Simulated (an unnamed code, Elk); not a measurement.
## Dielectric function and optical constants of BiP (model structure)

Aim: the dielectric function of BiP (model structure), and the optical constants that follow from it. The structure is a model built here, which may or may not match a known phase. It was built so: All As replaced by P and Sb replaced by Bi in the R-3m structure of SbAs. The cell is first relaxed with the unnamed code.

Method: DFT, PBE, all-electron APW+lo, Dirac cores, scalar-relativistic bands, independent-particle optical response without local fields, in Elk 11.2.3 (patched build).

Report form: the programs' logs are mostly left out.

## Step 1: Set-up

Symmetry: R-3m, No. 166, trigonal system. Conventional cell: a = 3.983 Å, b = 3.983 Å, c = 10.724 Å, α = 90.00°, β = 90.00°, γ = 120.00°. Nearest to Bi lie 6 P at 2.91 Å. Nearest to P lie 6 Bi at 2.91 Å. All As replaced by P and Sb replaced by Bi in the R-3m structure of SbAs. Farther neighbours are not listed.

## Step 2: Relaxation

Spectra hang on bond lengths, so the cell is first brought to its minimum.

This step: DFT, PBE, plane-wave PAW, default files, scalar-relativistic, relaxation (unnamed code).

Contents of input.yaml:

```yaml
crystal:
  lattice:
    - [1.991686339, 1.1499006423, 3.5745298405]
    - [-1.991686339, 1.1499006423, 3.5745298405]
    - [0.0, -2.2998012895, 3.5745298389]
  atoms:
    - { symbol: Bi, position: [0.5, 0.5, 0.5] }
    - { symbol: P, position: [0.0, 0.0, 0.0] }
kpoints:
  mp_grid: { grid: [7, 7, 7] }
scf:
  occupations: { method: fermi_dirac, width: 0.05 }
hamiltonian:
  xc: pbe
output:
  forces: true
  stress: true
relax:
  f_tol: 0.02
  max_steps: 50
  cell: {}
```

The run is started by

```bash
> dft run input.yaml --threads 2 --pin off --max-ram 5120MiB --backend cpu --events-out ev --progress --plain --runs-dir out
```

Run time: 3.6 s. Hardware: 2 threads of Intel Xeon Platinum 8375C at 2.90GHz (Ice Lake), shared host; peak memory 0.41 GiB; 6.6 s of CPU time.

The steps of the relaxation:

```
step  energy less that of the first step (eV)  largest force component (eV/Å)  pressure (GPa)  volume (Å³)
   1                                   0.0000                          0.0000            1.00        49.12
   2                                  -0.0588                          0.0000           -0.72        50.54
   3                                  -0.0599                          0.0000            0.35        49.78
   4                                  -0.0603                          0.0000            0.00        50.02
  5*                                  -0.0606                          0.0000            0.01        50.02
```

Relaxation steps marked * repeat the geometry before them on a plane-wave basis chosen anew for their cell, so energy and pressure can jump there.

Forces are held to the 12 operations that the run works with; a distortion that breaks them can't arise in this run.

| cell as run | before | after | change |
| --- | --- | --- | --- |
| a (Å) | 4.250 | 4.137 | -2.7 % |
| b (Å) | 4.250 | 4.137 | -2.7 % |
| c (Å) | 4.250 | 4.137 | -2.7 % |
| α (°) | 55.88 | 59.97 | +7.3 % |
| β (°) | 55.88 | 59.97 | +7.3 % |
| γ (°) | 55.88 | 59.97 | +7.3 % |
| volume (Å³/atom) | 24.56 | 25.01 | +1.8 % |

The relaxed structure:

```cif
data_structure
_symmetry_space_group_name_H-M 'P 1'
_symmetry_Int_Tables_number 1
_cell_length_a 4.1365
_cell_length_b 4.1365
_cell_length_c 4.1365
_cell_angle_alpha 59.973
_cell_angle_beta 59.973
_cell_angle_gamma 59.973
_cell_volume 50.02
loop_
_atom_site_label
_atom_site_type_symbol
_atom_site_fract_x
_atom_site_fract_y
_atom_site_fract_z
_atom_site_occupancy
Bi1 Bi 0.50000 0.50000 0.50000 1
P2 P 0.00000 0.00000 0.00000 1
```

The relaxation ends with a pressure of 0.01 GPa.

## Step 3: Ground state

First the ground state: is it a metal or has it a gap?

This step: DFT, PBE, all-electron APW+lo, Dirac cores, scalar-relativistic bands, ground state (Elk 11.2.3 (patched build)).

Contents of elk.in:

```
tasks
  0
  120

xctype
  20

nempty
  8

lorbcnd
  .true.

rgkmax
  7.0

swidth
  0.0018375

maxscl
  100

epsengy
  1e-05

sppath
  './'

avec
  3.906894734919 2.255646723937 6.383784004461
  -3.906894734919 2.255646723937 6.383784004461
  0.000000000000 -4.511293456766 6.383784001318

atoms
  2
  'Bi.in'
  1
  0.500000000000 0.500000000000 0.500000000000   0.000 0.000 0.000
  'P.in'
  1
  1.000000000000 1.000000000000 1.000000000000   0.000 0.000 0.000

ngridk
  7 7 7

vkloff
  0.5000 0.5000 0.5000
```

The run is started by

```bash
> OMP_NUM_THREADS=2 elk
```

Read-outs, printed or worked out from the files:

```
total energy           : -21924 Ha
Fermi energy           : 6.705 eV
DOS at the Fermi level : 0.2243 states/eV/cell
```

There are states at the Fermi level within the smearing, so the occupations stay smeared and the carriers get a Drude term.

## Step 4: Independent particles

With the density converged, the vertical transitions are summed over the zone.

This step: DFT, PBE, all-electron APW+lo, Dirac cores, scalar-relativistic bands, independent-particle optical response without local fields (Elk 11.2.3 (patched build)).

elk.in, as its differences from that of step 3:

```diff
@@ -1,4 +1,10 @@
 tasks
-  0
-  120
+  121
+
+optcomp
+  1 1
+  3 3
+
+intraband
+  .true.
 
@@ -17,9 +23,7 @@
 swidth
-  0.0018375
+  0.0055124
 
-maxscl
-  100
-
-epsengy
-  1e-05
+wplot
+  400 100 0
+  0.0 0.73499
```

The run is started by

```bash
> OMP_NUM_THREADS=2 elk
```

This step gave:

| Property | Result |
| --- | --- |
| Drude plasma energy, first axis | 2.583 eV |

The Im ε has structure finer than the step of the table below, so its rows give means over 0.5 eV, whole bins alone (the curve runs from 0.300 to 20.0 eV). Peaks (eV: height): E ∥ x 0.95: 250; E ∥ z 1.05: 250.

Sum at mesh points, not converged in k. The Im ε by photon energy; means over each step:

| photon energy (eV) | E ∥ x | E ∥ z |
| --- | --- | --- |
| 1.0 | 226 | 223 |
| 1.5 | 83.5 | 83.6 |
| 2.0 | 20.6 | 23.0 |
| 2.5 | 10.2 | 10.9 |
| 3.0 | 5.96 | 5.62 |
| 3.5 | 3.72 | 3.71 |
| 4.0 | 2.68 | 2.69 |
| 4.5 | 1.87 | 1.72 |
| 5.0 | 1.66 | 1.76 |
| 5.5 | 2.89 | 2.90 |
| 6.0 | 3.83 | 3.90 |
| 6.5 | 5.36 | 4.85 |
| 7.0 | 4.90 | 5.30 |
| 7.5 | 4.91 | 4.87 |
| 8.0 | 2.73 | 2.72 |
| 8.5 | 2.27 | 2.33 |
| 9.0 | 1.75 | 1.73 |
| 9.5 | 1.54 | 1.37 |
| 10.0 | 1.09 | 1.17 |
| 10.5 | 1.03 | 1.15 |
| 11.0 | 1.00 | 0.956 |
| 11.5 | 0.931 | 0.847 |
| 12.0 | 0.614 | 0.587 |
| 12.5 | 0.572 | 0.594 |
| 13.0 | 0.887 | 0.906 |
| 13.5 | 0.665 | 0.673 |
| 14.0 | 0.374 | 0.375 |
| 14.5 | 0.289 | 0.295 |
| 15.0 | 0.479 | 0.467 |
| 15.5 | 0.458 | 0.431 |
| 16.0 | 0.264 | 0.263 |
| 16.5 | 0.269 | 0.252 |
| 17.0 | 0.303 | 0.319 |
| 17.5 | 0.223 | 0.271 |
| 18.0 | 0.172 | 0.181 |
| 18.5 | 0.178 | 0.149 |
| 19.0 | 0.134 | 0.110 |
| 19.5 | 0.0889 | 0.0981 |

Values under 1 per cm are given as 1; sum at mesh points, not converged in k. Absorption coefficient against photon energy:

```
photon energy (eV)  E ∥ x (1/cm)  E ∥ z (1/cm)
             0.500         2.0e5         1.8e5
             1.000         1.1e6         1.1e6
             1.500         1.6e6         1.5e6
             2.000         1.5e6         1.5e6
             2.500         1.4e6         1.5e6
             3.000         1.4e6         1.4e6
             3.500         1.3e6         1.3e6
             4.000         1.2e6         1.3e6
             4.500         1.2e6         1.2e6
             5.000         9.7e5         9.9e5
             5.500         8.6e5         8.8e5
             6.000         9.0e5         9.3e5
             6.500         1.4e6         1.3e6
             7.000         1.3e6         1.3e6
             7.500         1.8e6         1.8e6
             8.000         1.6e6         1.7e6
             8.500         1.6e6         1.6e6
             9.000         1.6e6         1.6e6
             9.500         1.5e6         1.5e6
            10.000         1.5e6         1.4e6
            10.500         1.4e6         1.5e6
            11.000         1.4e6         1.4e6
            11.500         1.4e6         1.4e6
            12.000         1.3e6         1.3e6
            12.500         1.2e6         1.2e6
            13.000         1.1e6         1.2e6
            13.500         1.4e6         1.4e6
            14.000         1.2e6         1.2e6
            14.500         9.8e5         1.0e6
            15.000         8.7e5         9.1e5
            15.500         1.1e6         1.1e6
            16.000         8.8e5         8.9e5
            16.500         6.9e5         6.8e5
            17.000         7.4e5         6.9e5
            17.500         6.3e5         7.3e5
            18.000         4.6e5         5.5e5
            18.500         4.3e5         3.9e5
            19.000         3.1e5         2.5e5
            19.500         1.7e5         1.9e5
```

The reflectivity at normal incidence has structure finer than the step of the table below, so its rows give means over 1 eV, whole bins alone (the curve runs from 0.300 to 20.0 eV). Peaks (eV: height): E ∥ x 1.8: 91.3, 9.9: 64.3, 12.0: 61.7, 14.0: 61.5, 15.8: 51.0; E ∥ z 2.0: 91.1, 8.0: 66.1, 14.0: 62.1, 15.8: 50.3, 18.0: 35.5.

Sum at mesh points, not converged in k. The reflectivity at normal incidence by photon energy; means over each step:

```
photon energy (eV)  E ∥ x (%)  E ∥ z (%)
                 1       83.0       83.3
                 2       90.1       89.6
                 3       88.4       89.2
                 4       84.7       85.6
                 5       65.6       65.9
                 6       35.4       36.9
                 7       44.6       43.8
                 8       59.6       60.4
                 9       59.9       61.2
                10       60.7       58.1
                11       53.3       56.4
                12       57.5       57.9
                13       42.5       42.0
                14       58.6       58.8
                15       37.5       39.2
                16       45.2       45.7
                17       31.7       28.9
                18       26.9       30.7
                19       17.7       17.8
```

The loss function −Im 1/ε at q → 0 has structure finer than the step of the table below, so its rows give means over 0.5 eV, whole bins alone (the curve runs from 0.300 to 20.0 eV). Peaks (eV: height): E ∥ x 14.80: 2.19, 18.00: 5.81; E ∥ z 16.55: 3.82, 18.10: 6.38.

Sum at mesh points, not converged in k. Table of loss function −Im 1/ε at q → 0 by energy loss; means over each step:

```
energy loss (eV)    E ∥ x    E ∥ z
             1.0  0.00389  0.00401
             1.5  0.00526  0.00561
             2.0  0.00668  0.00672
             2.5   0.0103  0.00984
             3.0   0.0144   0.0129
             3.5   0.0199   0.0194
             4.0   0.0295   0.0273
             4.5   0.0445   0.0421
             5.0    0.124    0.121
             5.5    0.257    0.246
             6.0    0.251    0.243
             6.5    0.165    0.183
             7.0    0.177    0.172
             7.5    0.118    0.118
             8.0    0.142    0.124
             8.5    0.153    0.164
             9.0    0.173    0.160
             9.5    0.208    0.197
            10.0    0.215    0.251
            10.5    0.311    0.282
            11.0    0.341    0.316
            11.5    0.368    0.341
            12.0    0.392    0.413
            12.5    0.659    0.692
            13.0    0.819    0.777
            13.5    0.541    0.538
            14.0    0.627    0.617
            14.5     1.29     1.23
            15.0     1.82     1.73
            15.5     1.29     1.33
            16.0     2.10     2.10
            16.5     3.31     3.49
            17.0     3.12     3.12
            17.5     4.35     3.56
            18.0     5.28     5.42
            18.5     3.98     5.00
            19.0     3.38     3.08
            19.5     1.60     1.53
```

Optical constants at common wavelengths, from n + ik = √ε:

| wavelength (nm) | n x | k x | R (%) x | 1/α x | n z | k z | R (%) z | 1/α z |
| --- | --- | --- | --- | --- | --- | --- | --- | --- |
| 1550 | 13.45 | 8.359 | 80.7 | 15 nm | 12.66 | 8.821 | 80.8 | 14 nm |
| 1064 | 7.89 | 12.708 | 86.9 | 6.7 nm | 8.01 | 12.769 | 86.9 | 6.6 nm |
| 800 | 3.72 | 10.308 | 88.4 | 6.2 nm | 3.97 | 9.970 | 87.2 | 6.4 nm |
| 450 | 0.79 | 4.888 | 88.4 | 7.3 nm | 0.76 | 4.973 | 89.1 | 7.2 nm |
| 365 | 0.51 | 3.808 | 87.8 | 7.6 nm | 0.51 | 3.806 | 87.9 | 7.6 nm |
| 308 | 0.46 | 3.034 | 83.7 | 8.1 nm | 0.44 | 3.121 | 85.2 | 7.9 nm |
| 193 | 1.57 | 2.030 | 41.5 | 7.6 nm | 1.39 | 1.996 | 42.8 | 7.7 nm |

A polished face would reflect 90 % of daylight and look near white (CIE x = 0.314, y = 0.329 under D65).

## Step 5: Outcome

| Property | Result |
| --- | --- |
| Drude plasma energy, first axis | 2.58 eV |

In words: At this level (PBE, independent particles) BiP is a semimetal or has a tiny gap, with few carriers whose number hangs on mesh and smearing, and a Drude plasma energy of 2.6 eV along x and 3.8 eV along z. The mesh is too coarse to trust the carriers' weight, the reflectivity or the colour to better than tens of per cent. The cell grew by 1.8 % in volume. Along x the bare Drude plasma energy is 2.6 eV; Re ε first rises through zero at 0.22 eV, far lower, because interband transitions screen the carriers. Im ε is 275 there, so the loss peak at that energy is weak. A polished face would reflect 90 % of daylight and look near white (CIE x = 0.314, y = 0.329 under D65). The carriers' damping of 0.15 eV is typed, not computed; at 0.8 eV the carriers give 1 % of Im ε along the first axis; the rest comes from the sum over bands, which at low energy also holds close bands and the noise of the mesh. Spin-orbit coupling is left out although heavy atoms are present. The curves end at 20 eV, about where the summed bands run out. The sum runs over mesh points 0.27 Å⁻¹ apart with no interpolation, so peaks are partly noise of the mesh, and the Drude plasma energy, a sum over the Fermi surface, isn't converged. Besides steps told in other documents, this task had 1 run with a known fault of program or setting; those not told in a step above aren't shown.

[Machine, clock and banner lines and Python warnings are left out of the logs.]

[Logs are printed without paths, hosts, clocks, repeated set-up lines and the standing remarks that a program may print on its own settings, such as how far it seeks lower states.]

[Hosts, paths, dates, database ids (printed as entryN), source tags and the programs' standing remarks are cut or masked in the printed files.]
